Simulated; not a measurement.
# Bands by layer and vacuum level of monolayer T-SnO2, part 3 of 3

Wanted: the bands by layer, the work function or ionisation potential, and valence spectra of monolayer T-SnO2. Spin–orbit coupling is left out of the bands unless a step names it.

DFT, r2SCAN, plane-wave PAW, default files, scalar-relativistic.

So far, gap on the k-mesh (eV): step 2 (the crystal that the slab is cut from) 2.61.

## Step 4: Bands by layer (continued)

Regions along c: top from 10.0 to 13.5 Å, middle from 7.2 to 9.8 Å.

States with weight above 0.08 nearest the zero at K of the zone, within the window kept, -6.4 to 4.8 eV (levels that the program groups as degenerate share a row):

```csv
E (eV),"weight, total","weight, top","weight, middle"
-3.60,2.00,0.08,1.59
-2.54,1.00,0.04,0.82
-0.12,2.00,0.16,1.34
```

States with weight above 0.08 nearest the zero at Γ of the zone, within the window kept, -6.4 to 4.8 eV (levels that the program groups as degenerate share a row):

```csv
E (eV),"weight, total","weight, top","weight, middle"
-3.34,1.00,0.08,0.63
-1.26,2.00,0.04,1.74
-0.82,2.00,0.04,1.74
-0.64,1.00,0.11,0.61
3.18,1.00,0.09,0.75
```

States with weight above 0.08 nearest the zero at M of the zone, within the window kept, -6.4 to 4.8 eV (levels that the program groups as degenerate share a row):

```csv
E (eV),"weight, total","weight, top","weight, middle"
-6.22,1.00,0.03,0.87
-4.19,1.00,0.04,0.79
-3.07,1.00,0.02,0.89
-1.12,1.00,0.08,0.65
-0.36,1.00,0.02,0.85
-0.16,1.00,0.09,0.63
```

The largest force component on a free atom is 0.005 eV/Å, so the atoms are at rest for these settings too.

## Step 5: Maps in the surface zone

Analysers record intensity over the zone at fixed energy, so the same weights are taken on a square grid of wave vectors.

The input, input.yaml:

```yaml
crystal:
  lattice:
    - [3.2305756169, -3.0e-10, 0.0]
    - [-1.6152878082, 2.7977605532, 0.0]
    - [0.0, 0.0, 17.0316038511]
  atoms:
    - { symbol: O, position: [0.3333333333, 0.6666666667, 0.5570674281] }
    - { symbol: Sn, position: [0.0, 0.0, 0.5] }
    - { symbol: O, position: [0.6666666667, 0.3333333333, 0.4429325719] }
kpoints:
  mp_grid: { grid: [12, 12, 1] }
scf:
  occupations: { method: fermi_dirac, width: 0.02 }
  n_extra_bands: 8
hamiltonian:
  xc: r2scan
  pseudopotentials: { kind: paw }
output:
  forces: true
  write_potential: true
  volumetric_format: []
  eigenstates:
    kpoints:
      - [0.2842864, -0.2619694, 0.0]
      - [0.3737506, -0.3067015, 0.0]
      - [0.4632148, -0.3514336, 0.0]
      - [-0.447321, -0.3961657, 0.0]
      - [-0.3578568, -0.4408978, 0.0]
      - [-0.2683926, -0.4856299, 0.0]
      # [... 73 more points ...]
      - [-0.0894642, 0.0447321, 0.0]
      - [0.0, 0.0, 0.0]
    e_range: [-3.0, 1.5]
    unfold:
      supercell_matrix: [[1, 0, 0], [0, 1, 0], [0, 0, 1]]
      layers:
        axis: 3
        edges: [0.2055, 0.411001, 0.425679, 0.574321, 0.588999, 0.7945]
```

Command:

```
$ dft run input.yaml --threads 2 --pin off --max-ram 4096MiB --backend cpu --events-out ev --progress --plain --runs-dir out
```

Numbers of over 12 decimals in the logs are rounded to 6 here.

The program printed:

```text
[...]
Crystal: 3 atoms, lattice volume = 153.938 Å³
Basis set: ecut = 500 eV, 3885 PW (Γ), exchange–correlation on 96×96×500 points (64 copies of the dense FFT grid, shifted against one another)
Bands: 21, of which v1, the nominal top of the filled ones, is band 13 counted from 1 (12 counted from 0)
Symmetry: 12 space group operations
[...]
k-points: 19 of 144
[...]
SCF iter   1: F=—  HF=-7175.427552 eV  |F-HF|=—  |Δ(HF+E_count)|=         —  Δρ=5.09e-3  dr2=3.15e-2  dr2_τ=1.21e-1  ethr=1.77e-3  ⟨swp⟩=8.3  Hψ=2508  notcnv=0  defer=2
[...]
SCF iter   6: F=-7175.480185 eV  HF=-7175.480185 eV  |F-HF|=1.34e-8  |Δ(HF+E_count)|=   1.55e-6  Δρ=4.49e-6  dr2=1.87e-8  dr2_τ=3.05e-9  ethr=3.85e-10  ⟨swp⟩=19.9  Hψ=3806  notcnv=0
SCF 1 converged in 6 iterations: F = -7175.480185 eV  dr2 = 1.87e-8
[...]
SCF converged after 6 iterations
Free energy (F): -7175.480185 eV
[...]
Internal energy: -7175.480185 eV  (E = F + TS)
E sigma→0 (E₀):  -7175.480185 eV
Fermi energy:    -2.967985 eV
[...]
--- Forces (eV/Å), atoms counted from 1 ---
  atom   1  O      0.00000000     0.00000000     0.00461442
  atom   2  Sn    -0.00000000    -0.00000000     0.00000000
  atom   3  O     -0.00000000    -0.00000000    -0.00461442
  max |Σ_I F_I| component: 2.78e-17 eV/Å
--- Band table (eV; the first three rows and the last of 19) ---
  k-point 0: bands = [... 9 lower, -5.8403, -5.4011, -5.4011, -5.2235, -1.4042, 1.9472, 3.9926, 4.2810, ... 4 higher]
  k-point 1: bands = [... 9 lower, -6.0590, -5.6096, -5.2820, -4.9878, -1.0391, 2.1775, 4.1125, 4.4225, ... 4 higher]
  k-point 2: bands = [... 9 lower, -6.4705, -5.7797, -5.1348, -4.8346, -0.1968, 2.7232, 4.4534, 4.8456, ... 4 higher]
  k-point 18: bands = [... 9 lower, -8.1859, -7.1199, -4.7054, -4.7054, 2.5863, 5.9447, 7.0433, 7.0433, ... 4 higher]
```

Elapsed: 13 s, on 2 threads of Arm Neoverse V2, shared host; peak memory 0.7 GiB; 25 s of CPU time.

A(k, E = -0.30 eV), top over kx and ky. Zero: valence-band maximum; centre [0, 0, 0]; axes [1, 0, 0], [0, 1, 0].

Ten even steps from '_' (0.046 eV⁻¹) to '@' (0.197 eV⁻¹):
```
++==++%%@@**--==**==--**@@%%++==++
==::--@@##@@%%******%%@@##@@--::==
==::--@@##%%%%**##**%%%%##@@--::==
++====%%@@##====**====##@@%%====++
++****##++::::--++--::::++##****++
--++##**++----++**++----++**##++--
==####++++++**%%@@%%**++++++####==
@@@@%%----++@@%%==%%@@++----%%@@@@
####%%::::++@@==__==@@++::::%%####
@@@@%%----++@@%%==%%@@++----%%@@@@
==####++++++**%%@@%%**++++++####==
--++##**++----++**++----++**##++--
++****##++::::--++--::::++##****++
++====%%@@##====**====##@@%%====++
==::--@@##%%%%**##**%%%%##@@--::==
==::--@@##@@%%******%%@@##@@--::==
++==++%%@@**--==**==--**@@%%++==++
```
Columns: kx (Å⁻¹) from -1.39 to 1.39; rows upwards: ky (Å⁻¹) from -1.39 to 1.39.

A(k, E = -0.80 eV), top over kx and ky. Zero: valence-band maximum; centre [0, 0, 0]; axes [1, 0, 0], [0, 1, 0].

Ten even steps from '0' (0.016 eV⁻¹) to '9' (0.198 eV⁻¹):
```
01000000100000010
22000000100000022
22000000100000022
01000000100000010
11100111011100111
10111132023111101
00011013131011000
00001113331110000
00013444944431000
00001113331110000
00011013131011000
10111132023111101
11100111011100111
01000000100000010
22000000100000022
22000000100000022
01000000100000010
```
Columns: kx (Å⁻¹) from -1.39 to 1.39; rows upwards: ky (Å⁻¹) from -1.39 to 1.39.

Levels are drawn here with a half width of 0.15 eV, so heights of A(k,E) don't compare between steps with other widths.

In the map at -0.30 eV the intensity peaks 0.35 Å⁻¹ from the map's centre (the map runs past the first zone), and 100 % of the points pass 30 % of that peak; the grid step of 0.17 Å⁻¹ is coarse against sharp contours.

## Step 6: Other settings

This step: DFT, r2SCAN, plane-wave PAW, default files, scalar-relativistic; changed: kpoints.mp_grid.shift = [0.5, 0.5, 0.0], accuracy = "low".

Other settings are tried.

input.yaml, the sections that differ from step 5:

```yaml
kpoints:
  mp_grid: { grid: [12, 12, 1], shift: [0.5, 0.5, 0.0] }
output:
  forces: true
  write_potential: true
  volumetric_format: []
  dos:
    projected: true
    de: 0.05
    e_range: [-30, 12]
    method: { smearing: { sigma: 0.12, scheme: gaussian } }
accuracy: low
# crystal, scf, hamiltonian: as in step 5
```

The program printed:

```text
Warning: crystal.symmetry: narrowed to the stabiliser of the k-point mesh — unitary ops 12 → 4; excluded 8 operations that carry a point of the 12×12×1 mesh (shift [0.5, 0.5, 0]) off the mesh (the run samples exactly the mesh kpoints.mp_grid names, as under crystal.symmetry.detect: false, and its converged state has the mesh's symmetry, not the crystal's; ε∞, the Born charges and the force constants of a linear response (`dielectric:` by the response, `phonons.method: dfpt`) are averaged over those of the crystal's operations that the state keeps within a tolerance, where `mesh_tensors`, `unaveraged_element` or `gamma_mean_max_change_ev_ang2` stands beside them; [rest of the remark cut]
settings of this run that can trade accuracy for cost: accuracy: low. Do not mix this run's numbers with those of runs without the same settings; the input reference describes each key
[...]
Crystal: 3 atoms, lattice volume = 153.938 Å³
Basis set: ecut = 500 eV, 3885 PW (Γ), exchange–correlation on 72×72×375 points (27 copies of the dense FFT grid, shifted against one another)
Bands: 21, of which v1, the nominal top of the filled ones, is band 13 counted from 1 (12 counted from 0)
Symmetry: 4 space group operations
k-points: 42 of 144
[...]
SCF iter   1: F=—  HF=-7175.427373 eV  |F-HF|=—  |Δ(HF+E_count)|=         —  Δρ=5.09e-3  dr2=3.15e-2  dr2_τ=1.21e-1  ethr=1.77e-3  ⟨swp⟩=8.4  Hψ=5607  notcnv=0  defer=2
[...]
SCF iter   6: F=-7175.480093 eV  HF=-7175.480093 eV  |F-HF|=1.23e-8  |Δ(HF+E_count)|=   1.42e-6  Δρ=4.44e-6  dr2=1.73e-8  dr2_τ=2.75e-9  ethr=3.85e-10  ⟨swp⟩=19.8  Hψ=8387  notcnv=0
SCF 1 converged in 6 iterations: F = -7175.480093 eV  dr2 = 1.73e-8
[...]
SCF converged after 6 iterations
Free energy (F): -7175.480093 eV
[...]
Internal energy: -7175.480093 eV  (E = F + TS)
E sigma→0 (E₀):  -7175.480093 eV
Fermi energy:    -2.926618 eV
[...]
--- Forces (eV/Å), atoms counted from 1 ---
  atom   1  O     -0.00000002     0.00000001     0.00462907
  atom   2  Sn     0.00000000     0.00000000     0.00000000
  atom   3  O      0.00000002    -0.00000001    -0.00462907
  max |Σ_I F_I| component: 0.00e0 eV/Å
--- Band table (eV; the first three rows and the last of 42) ---
  k-point 0: bands = [... 9 lower, -6.0830, -5.5444, -5.3283, -5.0156, -1.1250, 2.1226, 4.0825, 4.3869, ... 4 higher]
  k-point 1: bands = [... 9 lower, -6.4339, -5.6760, -5.2062, -4.8540, -0.3784, 2.6126, 4.3706, 4.7410, ... 4 higher]
  k-point 2: bands = [... 9 lower, -6.8283, -5.8066, -5.0904, -4.7669, 0.5359, 3.1736, 4.8193, 5.3458, ... 4 higher]
  k-point 41: bands = [... 9 lower, -7.6315, -5.7075, -4.9423, -4.7365, 1.6661, 3.7100, 6.5896, 7.4769, ... 4 higher]
[...]
```

Wall time 7.2 s (2 threads); peak memory 0.56 GiB.

Residual by cycle:

cycle, log10 residual and a bar from the least value:
```
        1       -1.5 ##############################
        2       -2.4 ##########################
        3       -2.9 #######################
        4       -4.1 #################
        5       -6.1 ########
        6       -7.8
```

The run finished with changed settings (kpoints.mp_grid.shift = [0.5, 0.5, 0.0] and accuracy = "low"); it serves as a test.

The two runs compared:

```csv
quantity,this run,sound run,difference
free energy (eV),-7175.5,-7175.5,9.3e-5
energy at zero smearing (eV),-7175.5,-7175.5,9.3e-5
Fermi energy (eV),-2.9266,-2.9680,0.0414
symmetry operations,4,12,-8
gap on the k-mesh (eV),3.2837,3.1783,0.105
"ionisation potential, upper face (eV)",8.5931,8.5845,0.00860
upper vacuum level less the lowest empty level (Kohn–Sham affinity) (eV),5.3094,5.4062,-0.0968
"ionisation potential, lower face (eV)",8.5931,8.5845,0.00860
```

The two runs differ clearly in the gap on the k-mesh: 3.28 eV against 3.18 eV.

## Step 7: Summary of results

- ionisation potential: 8.58 eV
- electron affinity (Kohn–Sham): 5.41 eV

In words: The valence top of monolayer T-SnO2 lies 8.58 eV below the vacuum and the lowest empty level 5.41 eV. The gap on the path is indirect, from a point between K and Γ to Γ. The scalar-relativistic gap is 0.57 eV wider than in the crystal as given, the usual direction, since the bands that disperse along the stacking narrow in few sheets; relaxation of the sheet may add to it. At 1486.7 eV the valence spectrum has its highest listed peaks within 13 eV at 0.1 eV (O 2p), 0.4 eV (O 2p), 3.5 eV (mixed, Sn 5p leading), 3.9 eV (mixed, Sn 5p leading) and 6.2 eV (Sn 5s), and the deeper Sn 4d line at 20.1 eV is higher still (without the spin–orbit splitting that a measurement shows). The shell named is the one with most of the intensity, cross sections included, not always the one with most states there. In the main run, from 1486.7 eV towards hard X-rays the Sn 5s share grows by 10 points, as its cross section falls more slowly with photon energy than those of the shells it gains on. The structure comes from a computed Materials Project entry, not from a measurement. The in-plane lattice is the parent's, not this functional's own, and band edges are sensitive to such strain. Semilocal functionals put filled localised shells such as Sn 4d too near the top of the filled states. Spin–orbit coupling is left out, which matters for the heavy atoms here. The affinity uses the Kohn–Sham gap, which is too small, so the true affinity is lower and the true ionisation potential usually higher.

[Logs are printed without paths, hosts, clocks, repeated set-up lines and the standing remarks that a program may print on its own settings, such as how far it seeks lower states.]

[Hosts, paths, dates, database ids (printed as entryN), source tags and the programs' standing remarks are cut or masked in the printed files.]

[Maps of the electrostatic potential energy from the program leave out the sawtooth potential of an applied field or a dipole correction, so their vacuum need not be flat; work functions include it.]
